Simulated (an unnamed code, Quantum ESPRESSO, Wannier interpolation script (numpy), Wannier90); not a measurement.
# Hf in the unnamed code and in Quantum ESPRESSO with Wannier90, part 2 of 2

The same cell of Hf goes through two programs. Which numbers are robust?

unnamed code, and Quantum ESPRESSO with Wannier90; PBEsol, plane waves, spinors with spin–orbit coupling; Wannier interpolation.

So far. Step 4 (Berry-phase sums): On the meshes from coarse to fine the spin Hall component z:xy at 300 K reads -372, -367 and -368 (hbar/e) S/cm. The last step changes it by under 1 %, so at the Fermi energy the sum has settled for this model. Step 5 (Self-consistent run, Quantum ESPRESSO): The run, held to time reversal, converged; its Fermi energy lies at 14.45 eV on this program's zero.

## 9. Berry-phase sums

Level of this step: Wannier interpolation of PBEsol plane-wave DFT on spinors with spin-orbit coupling, PseudoDojo norm-conserving fully relativistic potentials; rigid bands, intrinsic parts (Wannier interpolation script (numpy)).

The same sums are made on Wannier90's model.

A script takes Wannier90's subspace and gauge as they are, with no iterations of its own, and reads the exact spin matrices. Pairs of states closer than 0.02 eV are damped in the spin and orbital sums (the key broadening serves the optics alone). Meshes are rounded to multiples of the Wannier mesh, and the results are averaged over the point group, which imposes its zeros and equalities. The key l_leaves_out drops the listed p shells from the orbital operator. 

Contents of berry.in:

```
seed = w
model = wannier90
reduce_mesh = true
fermi_energy = 14.45402
temperature = 300
threads = 2
electrons = 8
meshes = 25 25 15  50 50 30  75 75 45
outer_window = 6.88 49.23
frozen_window = 6.88 17.45
l_leaves_out = 2 5  # p shells of the metals
broadening = 0.2
```

Launch:

```sh
$ python berry.py berry.in
```

The log of the run:

```text
Wannier interpolation of Berry-phase quantities

 bands 74, functions 36, k-points 75 (5 5 3), neighbours 8
 states in the outer window: 68 to 72; frozen: 14 to 20
 subspace: Omega_I = 40.0018 A^2 [...]; least singular value of the projections 3.82e-02; [...]; share on the trial orbitals 0.9624
 total spread 67.7292 A^2
   n      centre (A)                     spread (A^2)
   1    0.0000    1.8456    1.2645     2.3221
   2    0.0000    1.8456    1.2645     2.3221
   3    0.0000    1.8456    1.2644     2.6937
   4    0.0000    1.8456    1.2644     2.6937
   5    0.0000    1.8732    1.2645     2.5997
   6    0.0000    1.8732    1.2645     2.5997
[...]
sums are averaged over 48 operations of the point group (24 with time reversal)
 Fermi level of the model for 8 electrons at 300 K: 14.4566 eV (+3 meV from the typed one)
 model ready after 6 s

 anomalous Hall conductivity at the Fermi level (S/cm)
   mesh            T = 0: yz          zx          xy    |  T: yz          zx          xy       seconds   points summed
   25   25   15          0.0         0.0         0.0  |         0.0         0.0         0.0      12.0      9375
   50   50   30          0.0         0.0         0.0  |         0.0         0.0         0.0       8.2      6300
   75   75   45          0.0         0.0         0.0  |         0.0         0.0         0.0      20.5     16200
 mesh 25 25 15: spin Hall z:xy x:yz y:zx    -396.4     -64.5     132.9; orbital    2651.7    5045.6    5365.4; Nernst   0.000   0.000   0.000
 mesh 50 50 30: spin Hall z:xy x:yz y:zx    -394.5     -82.4     130.9; orbital    2651.0    5029.6    5365.4; Nernst   0.000   0.000   0.000
 mesh 75 75 45: spin Hall z:xy x:yz y:zx    -396.0     -73.8     131.1; orbital    2650.6    5038.6    5367.2; Nernst   0.000   0.000   0.000
 largest part removed by the averaging on the shifted mesh 25 25 15 (noise of model and mesh): ahc 0, shc 1, ohc 4

 at the Fermi level, T = 300 K: states below 8.001, density of states 1.535 /eV a cell
[...]
plasma energies xx yy zz (eV):    3.918    3.918    4.082
[...]
spin Hall conductivity ((hbar/e) S/cm); rows current, columns field
   x         0.0        0.0        0.0
             0.0        0.0      -73.8
             0.0     -131.1        0.0
   y         0.0        0.0       73.8
             0.0        0.0        0.0
           131.1        0.0        0.0
   z         0.0     -396.0        0.0
           396.0        0.0        0.0
             0.0        0.0        0.0
 orbital (atom-centred) Hall conductivity ((hbar/e) S/cm); rows current, columns field
   x         0.0        0.0        0.0
             0.0        0.0     5038.6
             0.0    -5367.2        0.0
   y         0.0        0.0    -5038.6
             0.0        0.0        0.0
          5367.2        0.0        0.0
   z         0.0     2650.6        0.0
         -2650.6        0.0        0.0
             0.0        0.0        0.0
[...]
done after 47 s
```

Run time: 47 s. Hardware: 2 threads of Arm Neoverse V2, shared host; peak memory 0.42 GiB.

The model follows the run's bands within 1.5 eV of the Fermi energy to 28 meV r.m.s. and 105 meV at worst, inside the 50 and 400 meV that were set as limits.

On the meshes from coarse to fine the spin Hall component z:xy at 300 K reads -396, -394 and -396 (hbar/e) S/cm. The last step changes it by under 1 %, so at the Fermi energy the sum has settled for this model.

## 10. The two chains compared

Potentials: PAW in the unnamed code, norm-conserving in Quantum ESPRESSO. Cutoffs 420 and 666.7 eV, self-consistent meshes 8×8×4 and 8×8×4, smearing 0.05 and 0.05 eV.

```
                                              quantity  unnamed  Quantum ESPRESSO
                spin Hall conductivity ((hbar/e) S/cm)     -368              -396
miss along the path near the Fermi energy, r.m.s. (eV)  0.02604            0.0283
```

The runs together, line z:xy. Spin Hall conductivity, z:xy against shift of the Fermi energy, zero at the neutral filling; values in (hbar/e) S/cm:

```
shift of the Fermi energy (eV)  unnamed  Quantum ESPRESSO
                         -1.50     839               844
                         -1.40    1265              1238
                         -1.35    1220              1256
                         -1.25     896               930
                         -1.20     762               781
                         -1.10     598               601
                         -1.00     515               521
                         -0.95     501               514
                         -0.85     516               523
                         -0.75     369               310
                         -0.70     214               155
                         -0.60    19.4              -4.9
                         -0.55   -15.6             -33.1
                         -0.45   -29.2             -37.9
                         -0.35    -189              -197
                         -0.30    -332              -343
                         -0.20    -511              -523
                         -0.10    -524              -555
                         -0.05    -460              -495
                          0.00    -368              -396
                          0.05    -252              -268
                          0.10    -112              -120
                          0.20     196               173
                          0.30     354               320
                          0.35     320               297
                          0.45     170               152
                          0.55    22.9               5.9
                          0.60   -56.7             -72.4
                          0.70    -256              -282
                          0.75    -420              -449
                          0.85    -880              -904
                          0.95   -1070             -1083
                          1.00   -1050             -1061
                          1.10   -1033             -1054
                          1.20   -1110             -1123
                          1.25   -1130             -1124
                          1.35   -1098             -1053
                          1.40   -1048             -1001
                          1.50    -790              -781
```

## 11. Size in conductance quanta

The volume an atom is 22.38 Å³, and its cube root, d = 2.82 Å, serves as a length scale. One conductance quantum over that length gives (e²/h)/d = 3.874×10⁻⁵ S / 2.82×10⁻⁸ cm = 1374 S/cm. The computed -396 (ħ/e) × S/cm is -0.29 of that. For a sample with a resistivity of 50 μΩ cm (σ = 2×10⁴ S/cm, a value assumed for the example) the spin Hall angle, θ = (2e/ħ) σ_s/σ, would be 2 × -396/20000 = -4.0 %; authors who leave out the factor 2 quote half of that.

## 12. Summary of results

```
spin Hall conductivity, unnamed          : -368 (hbar/e) S/cm
spin Hall conductivity, Quantum ESPRESSO : -396 (hbar/e) S/cm
```

**Reading.** The spin Hall conductivities, -368 and -396, differ by 7.1 % of the larger. Along the transition series the intrinsic spin Hall conductivity tends to be negative up to about seven s and d electrons an atom and positive beyond, following the sign of L·S. This crystal has 4, and its sign follows the trend. Over the scan the two curves (z:xy) lie furthest apart at a shift of -1.45 eV (1124 against 1009), which is 9.1 % of the larger curve's peak; it is a single point of the scan and may be an artefact of the mesh. Both models are summed by one script on like meshes, so this tests the states and the Wannier functions, not the sum. The spin operators differ too: projected for the unnamed code, exact for Quantum ESPRESSO. The orbital Hall values in the logs, 2443 and 2651, rest on different operators (the key l_leaves_out is set in one alone) and can't be compared. Only the intrinsic part is computed; wherever there are carriers, scattering adds side-jump and skew parts of either sign.

[Logs and program files are shortened in this print: banners, set-up blocks, solver, clock and traceback lines can be left out without a mark of their own.]

[Logs are printed without paths, hosts, clocks, repeated set-up lines and the standing remarks that a program may print on its own settings, such as how far it seeks lower states.]

[Hosts, paths, dates, database ids (printed as entryN), source tags and the programs' standing remarks are cut or masked in the printed files.]

[Where a cell is said to come from a database of computed structures, the database is the Materials Project.]

[Lattice constants of own cells that a recipe calls measured were typed without a cited source.]

[This study's Quantum ESPRESSO runs used version 7.5.]
